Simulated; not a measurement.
# BP (F-43m): V_B-Se_P, q = −3, part 2 of 2

One charge state (−3) of a complex in BP (F-43m), run in a cell of 54 host atoms with 1 site emptied and Se put on another atom's site.

Plane-wave PAW DFT, r2SCAN; relaxation and single points of a defect supercell at fixed charge in a uniform background.

So far: Starting point; Relaxation, r2SCAN.

**3. Single point**

Level of this step: plane-wave PAW DFT, r2SCAN; single point of a charged defect supercell on the structure relaxed with r2SCAN; PAW set soft_1.

This run also reports how far each state near the gap is spread, and the spin density at the nuclei.

Contents of qm3_M1.point/input.yaml:

```yaml
crystal:
  checkpoint: "../qm3_M1.relax.run"
  host: checkpoint
total_charge: -3
basis:
  ecutwfc: 500
  xc_grid: 2
hamiltonian:
  xc: r2scan
  pseudopotentials: { kind: paw, paw: { folder: soft_1 } }
kpoints:
  mp_grid: { grid: [2, 2, 2], shift: [0.5, 0.5, 0.5] }
magnetization:
  spin_polarized: true
  initial_magnetization: 1
  spin_locking: { lock_magnetization: hard }
scf:
  occupations: { method: fermi_dirac, width: 0.01 }
  max_iter: 80
output:
  forces: true
  eigenvalues: true
  charged_corrections:
    epsilon: 9.31
    static_epsilon: 9.42
    defect_position: [0.625, 0.291667, 0.625]
  eigenstates: { localisation: true }
  populations: true
  efg: {}
  band_densities: [{ bands: [v1, v1] }, { bands: [c1, c1] }]
  write_density: true
  write_potential: true
  volumetric_format: npy
checkpoint:
  read: "../qm3_M1.relax.run"
  write: "../qm3_M1.point.run"
  compress: false
  write_wavefunctions: false
  write_every: 100000
```

Command:

```console
> dft run input.yaml --threads 4 --pin off --max-ram 7536MiB --backend cpu --events-out ev --progress --plain --runs-dir out
```

Numbers of over 12 decimals in the logs are rounded to 6 here.

The log of the run:

```text
[...]
crystal.checkpoint: the structure is that of <dir>, a `relax` run, at its step 6: its result, under r2scan at a charge of -3 e; 53 atoms read, 0 with a starting moment; crystal.structure_sha256 for this input is
[...]
Crystal: 53 atoms, lattice volume = 630.129 Å³
Basis set: ecut = 500 eV, 16049 PW (Γ), exchange–correlation on 144×144×144 points (8 copies of the dense FFT grid, shifted against one another)
Bands: 167, of which v1, the nominal top of the filled ones, is band 114 counted from 1 (113 counted from 0)
Symmetry: 1 space group operations
[...]
k-points: 4 of 8 (time reversal used)
[...]
Stability of the state it starts from, as read at its close in the collinear treatment: not read, because the mixer in use, unlike msr1, does not test its closes by its own steps (another_mixer); its run was given moments
Starting moments: Σ|m| = 1 μB on 53 of 53 sites; this step starts from the density that it was given
[...]
SCF iter   4: F=-29278.080458 eV  HF=-29278.080458 eV  |F-HF|=4.40e-10  |Δ(HF+E_count)|=   1.61e-8  Δρ=6.84e-7 (↑5.93e-7 ↓6.84e-7)  dr2=9.28e-9  dr2_τ=2.48e-11  dr2_m=1.77e-10  M=1.000 μB ∫|m|=1.017 μB  ethr=2.09e-11  ⟨swp⟩=9.4  Hψ=7112  notcnv=0
SCF 1 converged in 4 iterations: F = -29278.080458 eV  dr2 = 9.28e-9
[...]
this state was not tested for a lower state beside it, because the mixer in use, unlike msr1, does not test its closes by its own steps (another_mixer; see scf.mixing.algorithm and scf.lower_state_search)
SCF converged after 4 iterations
Magnetization: 1.0000 μB (114.0000 up, 113.0000 down)
Absolute magnetization: 1.0182 μB (∫|ρ↑−ρ↓|, with the PAW one-centre terms)
[...]
Per-site moments (μB) at R_I (Å): [(0.00610547, 0.810016), (0.00367459, 0.800823), (0.0066525, 0.810387), [... 50 left out ...]
Free energy (F): -29278.080458 eV
[...]
Internal energy: -29278.080123 eV  (E = F + TS)
E sigma→0 (E₀):  -29278.080290 eV
Entropy (-TS):   -0.000336 eV (-0.006 meV/atom)
Fermi energy:    10.909505 (↑ 10.944072, ↓ 10.555110) eV
[...]
--- Forces (eV/Å), atoms counted from 1 ---
  atom   1  B      0.00154149    -0.00054990     0.00034083
  atom   2  P     -0.00023861    -0.00065488     0.00038886
  [... 6 atoms left out ...]
  atom   9  B      0.00109908    -0.00019604     0.00095648
  [... 12 atoms left out ...]
  atom  22  Se    -0.00103809     0.00084086    -0.00063651
  [... 1 atom left out ...]
  atom  24  P     -0.00015993    -0.00039866     0.00375927
  [... 3 atoms left out ...]
  atom  28  P     -0.00113361     0.00283219     0.00152821
  atom  29  B     -0.00030588    -0.00075990     0.00092633
  [... 5 atoms left out ...]
  atom  35  B      0.00197486     0.00073652    -0.00063750
  [... 4 atoms left out ...]
  atom  40  P      0.00393007    -0.00057746    -0.00003137
  atom  41  B     -0.00251669     0.00184546    -0.00055366
  [... 3 atoms left out ...]
  atom  45  B     -0.00001558    -0.00082846     0.00063403
  [... 4 atoms left out ...]
  atom  50  B     -0.00028241     0.00156842     0.00120339
  [... 3 atoms left out ...]
  max |Σ_I F_I| component: 3.78e-3 eV/Å
--- PAW observables at the nuclei: V_zz in 10²¹ V/m², potentials from the cell's mean, atoms counted from 1 ---
  [... 16 lines on atoms farther from the defect left out ...]
  atom   9  B  V_zz =    -0.487089   η = 0.6686   by run symmetry: allowed
            electrostatic potential = -326.021077 V   contact ρ = 485.142958 e/Å³   contact ρ_s (e/Å³): all electrons +0.059981, valence +0.055917
  [... 24 lines on atoms farther from the defect left out ...]
  atom  22  Se V_zz =   -22.817450   η = 0.0002   by run symmetry: allowed
[...]
atom  24  P  V_zz =    -8.731980   η = 0.0321   by run symmetry: allowed
[...]
atom  28  P  V_zz =    -8.731281   η = 0.0321   by run symmetry: allowed
[...]
atom  29  B  V_zz =    +0.690618   η = 0.2839   by run symmetry: allowed
[...]
atom  35  B  V_zz =    -0.487412   η = 0.6681   by run symmetry: allowed
[...]
atom  40  P  V_zz =    -8.732712   η = 0.0322   by run symmetry: allowed
[...]
atom  41  B  V_zz =    +0.689893   η = 0.2839   by run symmetry: allowed
[...]
atom  45  B  V_zz =    +0.690485   η = 0.2837   by run symmetry: allowed
[...]
atom  50  B  V_zz =    -0.487021   η = 0.6690   by run symmetry: allowed
[...]
--- Charged-cell corrections in eV (Makov–Payne, q = -3.000 e, ε = 9.310 of the electrons, 9.420 with the ions) ---
[...]
E_corr1          = +2.344829  (monopole, q²α_M/2εL)
  F Makov-Payne    = n/a  (the rows are of the electrons' constant alone; dft place-levels tells what screens the charge)
[...]
--- Band table (eV; the first three rows and the last of 8) ---
[...]
[... further k-points left out ...]
--- Löwdin populations: 53 sites ---
  site symbol       q [e]    m [muB]
     0      B      3.6687     0.0179
     1      P      4.3303     0.0120
  [... 6 atoms left out ...]
     8      B      3.6708     0.0103
  [... 12 atoms left out ...]
    21     Se     15.5354     0.0138
  [... 1 atom left out ...]
    23      P      4.7622     0.0047
  [... 3 atoms left out ...]
    27      P      4.7622     0.0047
    28      B      3.6327     0.0230
  [... 5 atoms left out ...]
    34      B      3.6708     0.0102
  [... 4 atoms left out ...]
    39      P      4.7623     0.0047
    40      B      3.6327     0.0229
  [... 3 atoms left out ...]
    44      B      3.6327     0.0230
  [... 4 atoms left out ...]
    49      B      3.6708     0.0103
  [... 3 atoms left out ...]
  spilling = 0.008958 (of n_electrons = 227.000000)
--- Band densities, each state counted as filled ---
  window                                       electrons  max residual (eV)  cut levels
  bands: [v1, v1]                    1.000000 + 1.000000             7.2e-5           0
  bands: [c1, c1]                    1.000000 + 1.000000             7.2e-5           2
```

The job ended after 92 s (4 threads of Arm Neoverse V1, shared host; peak memory 3.1 GiB; 6 min of CPU time).

The column dr2 measures how far the density is from self-consistency, as an energy; F and HF (Harris–Foulkes) agree once it is small.

From eigenstates.tsv, first k-point; energies on the run's zero. The participation number counts the atoms that a state is spread over, of 53; bands count from 0.

```
spin  band  energy (eV)  occupation  participation  largest share on  share
down   107        7.877        1.00           42.9              Se22   0.05
down   108        8.555        1.00           45.3               P28   0.04
down   109        8.555        1.00           45.3               P40   0.04
down   110        8.704        1.00           15.4              Se22   0.18
down   111       10.182        1.00            9.1               P28   0.28
down   112       10.182        1.00            9.1               P24   0.23
down   113       10.978        0.00           49.8               P14   0.03
down   114       11.043        0.00           51.3               P40   0.03
down   115       11.043        0.00           51.3               P47   0.03
down   116       11.290        0.00           45.9               P51   0.03
down   117       11.290        0.00           45.9               P10   0.03
  up   108        8.540        1.00           45.3               P28   0.04
  up   109        8.540        1.00           45.3               P40   0.04
  up   110        8.680        1.00           15.4              Se22   0.18
  up   111       10.166        1.00            9.2               P28   0.28
  up   112       10.166        1.00            9.2               P24   0.23
  up   113       10.898        0.99           49.2               P14   0.04
  up   114       10.996        0.01           51.1               P40   0.03
  up   115       10.996        0.01           51.1               P47   0.03
  up   116       11.238        0.00           45.5               P51   0.03
  up   117       11.238        0.00           45.5               P10   0.03
  up   118       11.277        0.00           43.9               P47   0.04
```

Under r2SCAN at the first k-point of a 2×2×2 shifted mesh, the highest filled state is spin up, spread over 49 of 53 atoms, and the lowest empty one, 0.08 eV above it, is spin down, spread over 50 of 53 atoms.

Valence electrons by atom (Löwdin), nearest atoms first, with the excess over far atoms of the same element, which can also hold differences between inequivalent host sites (the log counts sites from 0):

```
atom  distance from the centre (Å)  electrons  excess
Se22                          0.82     15.535       -
 P28                          2.42      4.762   0.424
 P40                          2.42      4.762   0.424
 P24                          2.42      4.762   0.424
 B45                          2.52      3.633  -0.041
 B29                          2.52      3.633  -0.041
 B41                          2.52      3.633  -0.041
 B50                          3.35      3.671  -0.003
```

The atoms' spheres hold 0.28 of the 1 μB, none over 0.01 μB.

Isotropic hyperfine couplings from the contact spin densities (Fermi contact term with core polarisation, no dipolar part), the largest:

```
atom  isotope  distance from the centre (Å)  contact spin density (e/Å³)  A (MHz)
 P14      31P                          5.64                        0.406    109.1
Se22     77Se                          0.82                        0.793    100.6
 P30      31P                          4.62                        0.220     59.1
 P49      31P                          5.17                        0.220     59.0
 P42      31P                          4.62                        0.220     59.0
 P46      31P                          4.62                        0.220     59.0
  P8      31P                          5.17                        0.220     59.0
 P18      31P                          5.18                        0.220     59.0
 P20      31P                          4.06                        0.159     42.6
  P4      31P                          4.06                        0.159     42.6
```

Spin density in the ac plane at fractional y = 0.292, through the centre, with atoms of P and B and Se within 0.45 Å of it.

Ten even steps from '_' (-0.85 × 1e-3 e/Å³) to '@' (5.03 × 1e-3 e/Å³), each cell a mean:
```
------::____....::::::::....::--======::::..__....::--
::::::..........::::::....__....::::::............::::
::::::::--==::..::--::::..____..::........::====--....
..::::--==++--____----::::..__..--==--::::::==++==..__
::--------====..__--==--::::....::==++==--::------....
====------====--::++**==--::::....::======--::::....::
==++==--::------::++@@**--::::::..::::--====--::....::
==----::::::::::..::##**--....::::::::::--====::..::==
++--..____..........--==::....::--::::..::--==--..::==
==--....::::::..........::====::::--::......::::..::==
--::..::++**==::::::::..::++@@**::..::::............::
::....::==**++....::--::::--**%%==....::::::..____....
........::----..__--==--::::------::::::::::::........
::::::....::::....==++++--::::..::--++++==----::....::
::--::......::::..==##**==--::....--##@@**==----::::::
::::........::::::--====----::::....::++**==----::::::
::....____..::::----::....__..........::--..__..::::::
::::..____..--::::::::......::::....::--==::____......
..::::....::--::::::::::--++**==::..::--========::....
..::::::::::..........::::==**++::..::::--==++++--____
::::::::::::..____......::::----..__::::--------::....
**++--::::::....__..::..............::------::::::::--
%%@@**--::::::::..::::::......::--::--++==--::::::::--
==####--......::::::::::::..::--==++======--::..::::--
```
Columns run along a (9.6 Å), rows up along c (9.6 Å). Atoms in or near the plane, at fractional coordinates: P at (0.25, 0.25), P at (0.25, 0.58), P at (0.25, 0.92), B at (0.00, 0.00), B at (0.00, 0.34), B at (0.00, 0.67), P at (0.58, 0.25), Se at (0.59, 0.59), P at (0.59, 0.91), B at (0.34, 0.00), B at (0.33, 0.33), B at (0.33, 0.67), P at (0.92, 0.25), P at (0.91, 0.59) and more.

Electrostatic potential energy in the ac plane at fractional y = 0.292, through the centre, with atoms of P and B and Se within 0.45 Å of it. With pseudopotentials it is smooth inside the atoms' cores, unlike the true potential.

Values in eV, 13 rows by 16 columns, each cell a mean:
```
 -9  -3  -9 -30 -15  -6  -7   0 -24 -20  -5 -10   1 -19 -28  -8
  4   9   3 -26 -33  -5   9   8 -17 -35 -16   8   9  -7 -33 -27
  5  11  11   6  -4   2  10  12   9   0   1  10  12  10   2  -4
-15   6   9   8  -5 -19   0   8   7  10  12  12  12  10   8 -11
-21  -6  -5 -18  -7 -16 -12  -1  -7  -2   5  12   9 -13 -14  -5
  5   7  -3 -34 -32  -2   7   5  -5   7  -4   8  10 -15 -37 -21
  6  12  10  -2 -15  -1  10  11   6  -3  -6   6  12   8  -8 -11
 -5   9  11   9  -1  -8   6  11  10   5  -7   2  10  11   8  -6
-28  -6   1  -4  -2 -25 -15   3  -4  -1 -18 -23   2  -3  -3  -8
  1   3  -8 -36 -25  -1   1   0 -30 -32  -7  -2   3 -19 -36 -16
  3  10   7 -15 -27  -4  10  10  -6 -27 -14   7  10   2 -22 -23
  3  10  11   9   1   0   9  12  11   4  -2   7  11  11   7  -2
-26   0   6   5  -2 -26 -10   8   7   3 -22 -18   5   5   5 -13
```
Columns run along a (9.6 Å; values clipped at the 3rd and 97th percentile), rows up along c (9.6 Å). Atoms in or near the plane, at fractional coordinates: P at (0.25, 0.25), P at (0.25, 0.58), P at (0.25, 0.92), B at (0.00, 0.00), B at (0.00, 0.34), B at (0.00, 0.67), P at (0.58, 0.25), Se at (0.59, 0.59), P at (0.59, 0.91), B at (0.34, 0.00), B at (0.33, 0.33), B at (0.33, 0.67), P at (0.92, 0.25), P at (0.91, 0.59) and more.

Valence density in the ac plane at fractional y = 0.292, through the centre, with atoms of P and B and Se within 0.45 Å of it. It is the smooth field of the valence electrons, not physical close to the nuclei.

Ten steps, logarithmic in the rise over the least value, from '_' (0 e/Å³) to '@' (17 e/Å³), each cell a mean:
```
------------------------------------------------------
--::::------::------::::------::------::::------::----
::....::::--::::--::....::----::::--::....::::--::::--
::..____..::------::..____..::------::..____..::------
::..______..::----::..______..::----::..______..::----
--::..____..::------::..______..........______..::----
--::::......::::----::::..........________......::::--
------::::::::----------::------::..____..::::::::----
--------------------------==++##++--..__..::----------
--::::------::------::::--==##@@@@++::....::--::::----
::....::::--::::--::......::==%%@@**--......::--::::--
::..____..::------::..____..::==++==--::____..::------
::..______..::----::..______..::------..______..::----
--::..______::------::..______..::----::..____..::----
----::......::::----::::........::----::::......::::--
------::::::::----------::::::::----------::::::::----
------------------------------------------------------
--::::------::------::::------::------::::------::----
::....::----::::--::....::::--::::--::::..::::--::::--
::..____..::------::..____..::------::..____..::------
::..______..::----::..______..::----::..______..::----
--::..______::------::..____..::------::..______::----
--::::......::::------::......::::----::::......::::--
------::::::::----------::::::::----------::::::::----
```
Columns run along a (9.6 Å), rows up along c (9.6 Å). Atoms in or near the plane, at fractional coordinates: P at (0.25, 0.25), P at (0.25, 0.58), P at (0.25, 0.92), B at (0.00, 0.00), B at (0.00, 0.34), B at (0.00, 0.67), P at (0.58, 0.25), Se at (0.59, 0.59), P at (0.59, 0.91), B at (0.34, 0.00), B at (0.33, 0.33), B at (0.33, 0.67), P at (0.92, 0.25), P at (0.91, 0.59) and more.

From the caveats of place-levels on the r2SCAN run of this state at a 2×2×2 shifted mesh, each cut to its opening words:

- charge −3 (1 μB): it parts from the run at its places by a charge that spreads by about 2 Å along one vector (1.4 Å or more is wide), by its potential at epsilon 9.31, taken for [...]
- charge −3 (1 μB): a band-filling correction moves a carrier to the host's band edge, which changes its energy by -1.317 eV
- charge −3 (1 μB): its alignment with the host at atomic sites is doubtful: the mean over the far sites moves by +0.0528 eV from their farther parts to their nearer, more than [...]
- charge −3 (1 μB): the far atoms show a dipole or second moment of the defect's charge, for which the correction takes or leaves out 0.278 eV: further moments aren't read, and [...]
- charge −3 (1 μB): its displacements don't fall off away from the defect: farther atoms stand 0.01 Å off the host's places
- charge −3 (1 μB): its moments are held at its close (magnetization.spin_locking), by a field of 0.006 eV a Bohr magneton, and its energy and levels are of the state that this [...]
- charge −3 (1 μB): flagged: stability check not made

**4. Outcome**

- charge: −3
- total moment: 1.00 μB, locked in the input
- energy gained in the first finished relaxation of this state as set up: 1.73 eV, from the randomly displaced start
- largest displacement from the ideal sites: 0.17 Å
- atoms nearest to the centre: Se 0.82, P 2.42, P 2.42, P 2.42, B 2.52, B 2.52, B 2.52 Å
- highest filled state at the first k-point: spin up, spread over 49 of 53 atoms
- lowest empty state at the first k-point: 0.08 eV above it, spin down, spread over 50 of 53 atoms

**Reading.** At charge −3 the cell relaxes by 1.73 eV from its start (a figure that depends in part on that start) in its first finished relaxation; after the last one (r2SCAN) atoms stand up to 0.17 Å from the ideal sites; at the first k-point the highest filled state is spread over 49 of 53 atoms and the lowest empty one lies 0.08 eV above it. place-levels (r2SCAN) holds charge −3 at 1 μB, and puts (−2/−3) at 1.47 eV (with band filling) (no change of the lowest state) above the valence top, with a gap of 1.41 eV. The energy fell by 1.726 eV from the randomly displaced start; against the sites as typed, Se22 ends farthest off, by 0.17 Å, once the mean shift is taken out. Against a neutral run at the same places, place-levels reads the difference in charge as wide (1.98 Å where it is widest against the cell, wide from 1.36 Å); the carrier so read can be that of either run. Under r2SCAN at a 2×2×2 shifted mesh, the place-levels run that reads this state adds a band-filling term of -1.32 eV, which it does where it finds carriers beyond a band edge of the host. Under r2SCAN the spin or a carrier reads as spread out; as far as it is, those hyperfine couplings shrink as the cell grows and aren't those of a centre alone. What this leaves open: r2SCAN makes the gap too small and tends to spread out bound carriers.

[Logs are printed without paths, hosts, clocks, repeated set-up lines and the standing remarks that a program may print on its own settings, such as how far it seeks lower states.]

[Hosts, paths, dates, database ids (printed as entryN), source tags and the programs' standing remarks are cut or masked in the printed files.]

[A defect's name tells the site on which it was built; relaxed atoms can leave that site.]

[For some hosts the program warned that the k-mesh of the response run may be too coarse for force constants and the static dielectric constant; such warnings are not shown here.]
